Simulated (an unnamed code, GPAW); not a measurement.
# Polarisability and absorbance of two-dimensional Te2Mo (model structure)

Wanted: the polarisability per area and the absorbance of a Te2Mo (model structure) sheet. The cell was made here by substitution or stacking, whether or not such a phase is known. The cell is first relaxed with the unnamed code.

Main program and level: GPAW 26.7.0; DFT, LDA, plane-wave PAW (GPAW data sets), scalar-relativistic, RPA, optical limit.

## (1) Starting point

The cell holds 3 atoms: 2 Te and 1 Mo. Cell: a = 3.594 Å, b = 3.594 Å, c = 30.959 Å, α = 90.0°, β = 90.0°, γ = 120.0°. All Se replaced by Te in a single layer of MoSe2. Vacuum lies along c. The height across the vacuum is the one that the program set for its solve, not the one typed.

## (2) Relaxation

The structure was built or cut out here, so it is relaxed before any spectrum is computed.

This step: DFT, LDA, plane-wave PAW, default files, scalar-relativistic, relaxation (unnamed code).

File input.yaml:

```yaml
crystal:
  lattice:
    - [3.5941655863, -2.9e-09, 0.0]
    - [-1.7970827907, 3.1126387046, 0.0]
    - [0.0, 0.0, 19.30763106]
  atoms:
    - { symbol: Te, position: [0.3333333333, 0.6666666667, 0.59274755] }
    - { symbol: Te, position: [0.3333333333, 0.6666666667, 0.40734783] }
    - { symbol: Mo, position: [0.0, 0.0, 0.50004769] }
  periodic: [true, true, false]
kpoints:
  mp_grid: { grid: [7, 7, 1] }
scf:
  occupations: { method: fermi_dirac, width: 0.05 }
hamiltonian:
  xc: lda
output:
  forces: true
  stress: true
  write_density: true
  write_potential: true
  elf: true
  volumetric_format: npy
relax:
  f_tol: 0.02
  max_steps: 50
  cell: {}
```

On the command line:

```console
dft run input.yaml --threads 1 --pin off --max-ram 4096MiB --backend cpu --events-out ev --progress --plain --runs-dir out
```

Numbers of over 12 decimals in the logs are rounded to 6 here.

The log of the run:

```text
Warning: crystal.periodic: the lattice vector that does not repeat stood 0.000° off the slab's normal, 19.308 Å along it as the deck builds it. The run solves the slab on a vector along the normal, 30.959 Å long, with every atom where it was (on the deck's vector they left 15.73 Å outside them, and the widest stretch free of ions among them is 1.79 Å). A fractional position that the run reports is one of the run's ce [...]
crystal.periodic: the lattice vector that does not repeat stood 0.000° off the slab's normal, 19.308 Å along it as the deck builds it. The run solves the slab on a vector along the normal, 30.959 Å long, with every atom where it was (on the deck's vector they left 15.73 Å outside them, and the widest stretch free of ions among them is 1.79 Å). A fractional position that the run reports is one of the run's cell, which [...]
Engine: dft, aarch64-unknown-linux-gnu
Pseudopotentials: kind: paw
Pseudopotential: Te, paw, valence charge 16, recommended cutoff 420 eV (normal), Te.paw
Pseudopotential: Mo, paw, valence charge 14, recommended cutoff 420 eV (normal), Mo.paw
Functional definition: SPW92
  exchange = slater_x
  correlation = pw_c
Crystal: 3 atoms, lattice volume = 346.352 Å³
Basis set: ecut = 420 eV, 6679 PW (Γ)
Bands: 28, of which v1, the nominal top of the filled ones, is band 23 counted from 1 (22 counted from 0)
Symmetry: 12 space group operations
Space group: P-6m2 (ITA 187), of the structure as read, at distance tolerance 7.0e-5 Å
k-points: 8 of 49 (time reversal used)
Non-local potential: Te, projectors of the file, l = 0: 2, l = 1: 2, l = 2: 2, l = 3: 2
Non-local potential: Mo, projectors of the file, l = 0: 3, l = 1: 2, l = 2: 2, l = 3: 1
PAW form: soft (Blöchl's): semilocal exchange-correlation on the pseudo side does not see the compensation charge
PAW frozen core: Te, regenerated for the run's functional, and the local potential with it (the file was generated under x = pbe(κ = 0.804, μ = 0.219515), c = pbe(β = 0.066725))
PAW frozen core: Mo, regenerated for the run's functional, and the local potential with it (the file was generated under x = pbe(κ = 0.804, μ = 0.219515), c = pbe(β = 0.066725))
PAW one-centre angular grid: Te, 590 points (default); XC on 64 Gauss nodes
PAW one-centre angular grid: Mo, 590 points (default); XC on 64 Gauss nodes
Initial density: superposition of atomic densities (neutral atoms: chi_scale 0, normalization atom), corrected by the library's trained network
Initial wavefunctions: pseudopotential atomic-orbital guess
Functional: x = slater, c = lda
SCF iter   1: F=—  HF=-18497.849540 eV  |F-HF|=—  |Δ(HF+E_count)|=         —  Δρ=3.33e-3  dr2=2.11e-2  ethr=1.77e-3  ⟨swp⟩=17.0  Hψ=1694  notcnv=0
preconditioner: auto → Resta (q_TF=auto, 1.949 Å⁻¹)  ε∞=2.4  [insulator: Δε(μ)=1.332 eV  Ē_g=7.119 eV  σ=0.050 eV  W_gap=1.00  n_scr=18 (ndim 8)  ℏωp=8.5 eV  f_vac=0.752  D(μ)=0.00/eV (n_scr^D=0)  ε∞_Penn≈2.4  vacuum switching on, ρ_ref=3.7e-3 e/Å³]
SCF iter   2: F=—  HF=-18497.851753 eV  |F-HF|=—  |Δ(HF+E_count)|=   2.21e-3  Δρ=2.11e-3  dr2=2.58e-2  ethr=4.59e-5  ⟨swp⟩=3.5  Hψ=522  notcnv=0  defer=2
SCF iter   3: F=—  HF=-18497.851523 eV  |F-HF|=—  |Δ(HF+E_count)|=   2.30e-4  Δρ=1.63e-3  dr2=1.87e-2  ethr=4.59e-5  ⟨swp⟩=3.0  Hψ=345  notcnv=0  defer=2
SCF iter   4: F=—  HF=-18497.849946 eV  |F-HF|=—  |Δ(HF+E_count)|=   1.58e-3  Δρ=5.72e-4  dr2=4.51e-4  ethr=4.06e-5  ⟨swp⟩=2.2  Hψ=301  notcnv=0  defer=2
SCF iter   5: F=—  HF=-18497.850181 eV  |F-HF|=—  |Δ(HF+E_count)|=   2.35e-4  Δρ=1.71e-4  dr2=5.76e-5  ethr=9.80e-7  ⟨swp⟩=3.8  Hψ=475  notcnv=0  defer=2
SCF iter   6: F=—  HF=-18497.850233 eV  |F-HF|=—  |Δ(HF+E_count)|=   5.21e-5  Δρ=3.74e-5  dr2=5.19e-6  ethr=1.25e-7  ⟨swp⟩=2.8  Hψ=424  notcnv=0  defer=2
SCF iter   7: F=—  HF=-18497.850232 eV  |F-HF|=—  |Δ(HF+E_count)|=   1.01e-6  Δρ=9.23e-6  dr2=4.32e-7  ethr=1.13e-8  ⟨swp⟩=4.0  Hψ=524  notcnv=0  defer=2
SCF iter   8: F=-18497.850232 eV  HF=-18497.850232 eV  |F-HF|=3.50e-8  |Δ(HF+E_count)|=   7.52e-8  Δρ=2.98e-6  dr2=5.02e-8  ethr=2.17e-10  ⟨swp⟩=15.1  Hψ=2095  notcnv=0
SCF 1 converged in 8 iterations: F = -18497.850232 eV  dr2 = 5.02e-8
  greatest PAW one-centre occupation: 0.999 electrons in one spin orbital (limit 2), on the Te atom at site 0 (counted from 0), in its partial waves of l = 2
relax step   1: F+E_penalty+E_count = -18497.85023193 eV  Δ(F+E_penalty+E_count) = +0.000e0 eV  max|allowed force component| = 5.774e-1 eV/Å  Δτ_max = 0.0000 Å  P = -4.723 N/m  Ω = 346.352 Å³  fix = [c, alpha, beta]  reactions: c -0.000 N/m  (8 SCF iters, dr2 threshold 1.00e-7 eV, accepted)
Crystal: 3 atoms, lattice volume = 319.432 Å³
Basis set: ecut = 420 eV, 6175 PW (Γ)
Initial density: handed on by an earlier stage of this run
Initial wavefunctions: those handed on with the density
iter 1 solved again at ethr=5.19e-4 eV; its pass at ethr=3.10e-3 eV (dr2=2.39e-1 eV) is discarded
SCF iter   1: F=—  HF=-18497.851787 eV  |F-HF|=—  |Δ(HF+E_count)|=         —  Δρ=4.86e-3  dr2=2.37e-1  ethr=5.19e-4  ⟨swp⟩=2.0  Hψ=1784  notcnv=0
preconditioner: auto → Resta (q_TF=auto, 1.975 Å⁻¹)  ε∞=2.3  [insulator: Δε(μ)=1.520 eV  Ē_g=7.752 eV  σ=0.050 eV  W_gap=1.00  n_scr=18 (ndim 8)  ℏωp=8.8 eV  f_vac=0.754  D(μ)=0.00/eV (n_scr^D=0)  ε∞_Penn≈2.3  vacuum switching on, ρ_ref=4.4e-3 e/Å³]
SCF iter   2: F=—  HF=-18497.868928 eV  |F-HF|=—  |Δ(HF+E_count)|=   1.71e-2  Δρ=6.10e-3  dr2=3.82e-1  ethr=5.16e-4  ⟨swp⟩=4.2  Hψ=459  notcnv=0
SCF iter   3: F=—  HF=-18497.821567 eV  |F-HF|=—  |Δ(HF+E_count)|=   4.74e-2  Δρ=1.61e-3  dr2=1.34e-2  ethr=5.16e-4  ⟨swp⟩=3.1  Hψ=413  notcnv=0  defer=2
SCF iter   4: F=—  HF=-18497.819098 eV  |F-HF|=—  |Δ(HF+E_count)|=   2.47e-3  Δρ=3.14e-4  dr2=5.44e-4  ethr=2.92e-5  ⟨swp⟩=3.0  Hψ=446  notcnv=0  defer=2
SCF iter   5: F=—  HF=-18497.819066 eV  |F-HF|=—  |Δ(HF+E_count)|=   3.20e-5  Δρ=1.19e-4  dr2=3.31e-5  ethr=1.18e-6  ⟨swp⟩=3.2  Hψ=410  notcnv=0  defer=2
SCF iter   6: F=—  HF=-18497.819158 eV  |F-HF|=—  |Δ(HF+E_count)|=   9.22e-5  Δρ=9.96e-5  dr2=2.86e-5  ethr=7.20e-8  ⟨swp⟩=3.1  Hψ=477  notcnv=0  defer=2
SCF iter   7: F=—  HF=-18497.819148 eV  |F-HF|=—  |Δ(HF+E_count)|=   9.44e-6  Δρ=4.32e-5  dr2=5.22e-6  ethr=6.22e-8  ⟨swp⟩=2.6  Hψ=508  notcnv=0  defer=2
SCF iter   8: F=-18497.819146 eV  HF=-18497.819147 eV  |F-HF|=2.36e-7  |Δ(HF+E_count)|=   1.91e-6  Δρ=8.15e-6  dr2=2.56e-7  ethr=6.52e-10  ⟨swp⟩=15.8  Hψ=2449  notcnv=0
SCF 2 converged in 8 iterations: F = -18497.819146 eV  dr2 = 2.56e-7
  greatest PAW one-centre occupation: 1.000 electrons in one spin orbital (limit 2), on the Te atom at site 1 (counted from 0), in its partial waves of l = 2
[...]
SCF iter   7: F=—  HF=-18497.947634 eV  |F-HF|=—  |Δ(HF+E_count)|=   9.05e-5  Δρ=5.24e-6  dr2=1.69e-7  ethr=6.65e-9  ⟨swp⟩=2.5  Hψ=344  notcnv=0  defer=2
SCF iter   8: F=—  HF=-18497.947634 eV  |F-HF|=—  |Δ(HF+E_count)|=   3.97e-9  Δρ=2.19e-6  dr2=2.49e-8  ethr=3.68e-10  ⟨swp⟩=3.0  Hψ=425  notcnv=0  defer=2
SCF iter   9: F=—  HF=-18497.947634 eV  |F-HF|=—  |Δ(HF+E_count)|=   7.26e-9  Δρ=1.03e-6  dr2=1.95e-9  ethr=5.41e-11  ⟨swp⟩=3.8  Hψ=476  notcnv=0  defer=2
SCF iter  10: F=—  HF=-18497.947634 eV  |F-HF|=—  |Δ(HF+E_count)|=   1.15e-9  Δρ=2.76e-7  dr2=1.94e-10  ethr=4.25e-12  ⟨swp⟩=3.1  Hψ=487  notcnv=0  defer=2
SCF iter  11: F=-18497.947634 eV  HF=-18497.947634 eV  |F-HF|=3.27e-11  |Δ(HF+E_count)|=  4.73e-11  Δρ=5.50e-8  dr2=9.60e-12  ethr=1.00e-12  ⟨swp⟩=8.9  Hψ=1630  notcnv=0
SCF 3 converged in 11 iterations: F = -18497.947634 eV  dr2 = 9.60e-12
  greatest PAW one-centre occupation: 0.999 electrons in one spin orbital (limit 2), on the Te atom at site 1 (counted from 0), in its partial waves of l = 2
relax step   3: F+E_penalty+E_count = -18497.94763380 eV  Δ(F+E_penalty+E_count) = -9.740e-2 eV  max|allowed force component| = 1.802e-1 eV/Å  Δτ_max = 0.0046 Å  P = -2.161 N/m  Ω = 333.107 Å³  energy of the carried Pulay correction = +6.400e-4 eV  fix = [c, alpha, beta]  reactions: c -0.000 N/m  (11 SCF iters, accepted)
[...]
relax step   4: F+E_penalty+E_count = -18497.96927525 eV  Δ(F+E_penalty+E_count) = -2.164e-2 eV  max|allowed force component| = 4.464e-2 eV/Å  Δτ_max = 0.0185 Å  P = +0.414 N/m  Ω = 319.519 Å³  energy of the carried Pulay correction = +1.323e-3 eV  fix = [c, alpha, beta]  reactions: c +0.000 N/m  (6 SCF iters, dr2 threshold 3.00e-7 eV, accepted)
[...]
relax step   5: F+E_penalty+E_count = -18497.97060881 eV  Δ(F+E_penalty+E_count) = -1.334e-3 eV  max|allowed force component| = 2.624e-2 eV/Å  Δτ_max = 0.0113 Å  P = +0.009 N/m  Ω = 322.544 Å³  energy of the carried Pulay correction = +1.169e-3 eV  fix = [c, alpha, beta]  reactions: c +0.000 N/m  (6 SCF iters, dr2 threshold 2.32e-7 eV, accepted)
[...]
relax step   6: F+E_penalty+E_count = -18497.97068170 eV  Δ(F+E_penalty+E_count) = -7.289e-5 eV  max|allowed force component| = 2.695e-3 eV/Å  Δτ_max = 0.0026 Å  P = -0.004 N/m  Ω = 322.275 Å³  energy of the carried Pulay correction = +1.182e-3 eV  fix = [c, alpha, beta]  reactions: c -0.000 N/m  (5 SCF iters, dr2 threshold 4.30e-8 eV, accepted)
Initial wavefunctions: pseudopotential atomic-orbital guess (no wavefunctions were taken with the density)
iter 1 solved again at ethr=5.47e-8 eV; its pass at ethr=3.10e-3 eV (dr2=2.52e-5 eV) is discarded
SCF iter   1: F=—  HF=-18497.969451 eV  |F-HF|=—  |Δ(HF+E_count)|=         —  Δρ=3.84e-5  dr2=7.32e-7  ethr=5.47e-8  ⟨swp⟩=6.6  Hψ=2776  notcnv=0
SCF iter   2: F=—  HF=-18497.969540 eV  |F-HF|=—  |Δ(HF+E_count)|=   8.86e-5  Δρ=1.87e-5  dr2=1.93e-7  ethr=1.59e-9  ⟨swp⟩=3.0  Hψ=440  notcnv=0
SCF iter   3: F=—  HF=-18497.969540 eV  |F-HF|=—  |Δ(HF+E_count)|=   2.91e-8  Δρ=4.83e-6  dr2=1.33e-7  ethr=4.20e-10  ⟨swp⟩=3.9  Hψ=498  notcnv=0
SCF iter   4: F=—  HF=-18497.969540 eV  |F-HF|=—  |Δ(HF+E_count)|=   1.02e-9  Δρ=3.44e-6  dr2=1.16e-7  ethr=2.89e-10  ⟨swp⟩=3.1  Hψ=343  notcnv=0
SCF iter   5: F=—  HF=-18497.969540 eV  |F-HF|=—  |Δ(HF+E_count)|=   1.02e-8  Δρ=1.50e-6  dr2=1.93e-8  ethr=2.52e-10  ⟨swp⟩=1.9  Hψ=281  notcnv=0
SCF iter   6: F=—  HF=-18497.969540 eV  |F-HF|=—  |Δ(HF+E_count)|=   2.27e-9  Δρ=3.58e-7  dr2=1.20e-9  ethr=4.19e-11  ⟨swp⟩=2.2  Hψ=292  notcnv=0
SCF iter   7: F=-18497.969540 eV  HF=-18497.969540 eV  |F-HF|=3.27e-11  |Δ(HF+E_count)|=  1.13e-10  Δρ=3.08e-8  dr2=8.08e-12  ethr=1.00e-12  ⟨swp⟩=12.1  Hψ=1866  notcnv=0
SCF 7 converged in 7 iterations: F = -18497.969540 eV  dr2 = 8.08e-12
relax step   7: F+E_penalty+E_count = -18497.96953971 eV  Δ(F+E_penalty+E_count) = +1.142e-3 eV  max|allowed force component| = 2.582e-3 eV/Å  Δτ_max = 0.0000 Å  P = -0.007 N/m  Ω = 322.275 Å³  fix = [c, alpha, beta]  reactions: c -0.000 N/m  stress off target by 7.19e-3 N/m on what of the cell is left free  SCF on the basis re-selected at this cell (its energy is not comparable with the rows above)  (7 SCF iters)
basis re-selected at this cell: Δ(F+E_penalty+E_count) = +1.142e-3 eV, ΔP = -0.004 N/m vs the last step (what re-selecting the basis moved, of the pressure what is left beyond the Pulay correction that the steps carried, after the strain that the cell walked since its last selection, with what the two solves' SCF thresholds leave and, on support functions, any second-order correction that the steps lacked; it is no measure of the basis error at this ecutwfc). The dense FFT grid was sized anew with the basis: this SCF ran on 24×24×216 points, the steps before it on 25×25×216, so part of this shift can come from that change (see relax.cell in the input reference). [rest of the remark cut]
WARN: The output density's exchange-correlation potential varies sharply where the density is thin. Do not read a vacuum level from v_tot or v_xc, or from such a field of the output density. On a cell that repeats whose density bears no net charge and no dipole along the vacuum's axis use v_es (v_loc + v_h of the components); under efield.dipole_correction with no amplitude use v_es + v_field, which holds any externa [...]
SCF converged after 7 iterations
Free energy (F): -18497.969540 eV
Harris-Foulkes:  -18497.969540 eV  (|F-HF|=3.27e-11)
Internal energy: -18497.969540 eV  (E = F + TS)
E sigma→0 (E₀):  -18497.969540 eV
Entropy (-TS):   -0.000000 eV (-0.000 meV/atom)
Fermi energy:    -4.522518 eV
--- Per-component energies (eV) ---
  E_band       = -1370.433377
  E_kinetic    = 809.274977
  E_local      = -112012.525455  (includes V_loc(G=0)·N_el)
  E_nonlocal   = -460.068697
  E_hartree    = 55823.727930
  E_xc         = -431.600839
  E_vxc        = -440.342129  (∫ρ·V_xc dr)
  E_paw        = -12110.744631  (= ΣΔE_a)
  E_vpaw       = -914.226912  (= ΣTr[D̂ρ^β])
  E_aug_tail   = -0.000321  (compensation charges beyond the density's cutoff)
  E_ewald      = 49882.137357
  E_core_change = 1.830139  (= ΣΔE_core)
  E_smearing   = -0.000000  (= −TS)
  E_closure    = -0.000000  (closes the sum)
  Σ components = -18497.969540   (vs F -18497.969540, Δ=0.00e0)
--- Forces (eV/Å), atoms counted from 1 ---
  atom   1  Te     0.00000000     0.00000000    -0.00258239
  atom   2  Te     0.00000000     0.00000000     0.00258239
  atom   3  Mo    -0.00000000     0.00000000     0.00000000
  max |Σ_I F_I| component: 9.25e-18 eV/Å
--- 2D stress c σ (N/m, compression-positive) ---
       -0.007187       0.000000       0.000000
       -0.000000      -0.007187       0.000000
        0.000000       0.000000       0.000000
  P = ½ c Tr σ = -0.0072 N/m
--- Band table (eV; the first three rows and the last of 8) ---
  k-point 0: bands = [... 19 lower, -6.7744, -5.9486, -5.9486, -5.7171, -1.7748, -1.7748, -1.4672, -1.4672, ... 1 higher]
  k-point 1: bands = [... 19 lower, -6.5252, -6.3082, -5.8736, -5.7403, -2.7985, -2.6606, -2.0537, -1.5667, ... 1 higher]
  k-point 2: bands = [... 19 lower, -6.9611, -6.4567, -6.0912, -5.9101, -3.6404, -2.9832, -2.6086, -1.3064, ... 1 higher]
  k-point 7: bands = [... 19 lower, -8.1590, -8.0528, -6.7808, -5.2761, -3.7251, -3.1380, -2.7229, -0.9431, ... 1 higher]
  the weakly bound empty levels are not read free of the cell's end (no_gap_told)
--- Relaxed structure (6 steps of the walk, 5 accepted, 1 SCFs on fresh bases) ---
  F+E_penalty+E_count = -18497.96953971 eV   max|allowed force component| = 2.582e-3 eV/Å   (the final SCF, on the basis selected at the relaxed cell)
  cell:  # Å, volume = 322.2752 Å³
    - [3.466992, -2.763152520527736e-9, 0.0]
    - [-1.733496, 3.002503, 0.0]
    - [0.0, 0.0, 30.959259]
  atoms:
    - { symbol: Te, position: [0.333333, 0.666667, 0.369829] }
    - { symbol: Te, position: [0.333333, 0.666667, 0.253877] }
    - { symbol: Mo, position: [4.1119371297970696e-18, 3.289549702545187e-17, 0.311853] }
```

Elapsed: 47 s, on 1 thread of Arm Neoverse V2, shared host; peak memory 0.43 GiB.

With the open boundary the program solves in a cell lengthened to 31.0 Å along the normal; volumes below are of that cell.

The steps of the relaxation:

```csv
step,energy less that of the first step (eV),largest force component (eV/Å),volume (Å³)
1,0.0000,0.5774,346.35
2,0.0311,1.6156,319.43
3,-0.0974,0.1802,333.11
4,-0.1190,0.0446,319.52
5,-0.1204,0.0262,322.54
6,-0.1204,0.0027,322.28
7*,-0.1193,0.0026,322.28
```

Relaxation steps marked * repeat the geometry before them on a plane-wave basis chosen anew for their cell, so energy and pressure can jump there. Relaxation step 2 was tried and not accepted.

The run keeps the 12 symmetry operations that it works with, so distortions that break them were not tested.

```csv
cell as run,before,after,change
a (Å),3.594,3.467,-3.5 %
b (Å),3.594,3.467,-3.5 %
```

The relaxed structure:

```xyz
3
Lattice="3.4670 0.0000 0.0000 -1.7335 3.0025 0.0000 0.0000 0.0000 30.9593" Properties=species:S:1:pos:R:3
Te    0.0000    2.0017   11.4496
Te    0.0000    2.0017    7.8598
Mo    0.0000    0.0000    9.6547
```

The relaxation ends with a largest force component of 0.0026 eV/Å.

(Part 1 of 2 ends here.)

[Machine, clock and banner lines and Python warnings are left out of the logs.]

[Logs are printed without paths, hosts, clocks, repeated set-up lines and the standing remarks that a program may print on its own settings, such as how far it seeks lower states.]

[Hosts, paths, dates, database ids (printed as entryN), source tags and the programs' standing remarks are cut or masked in the printed files.]
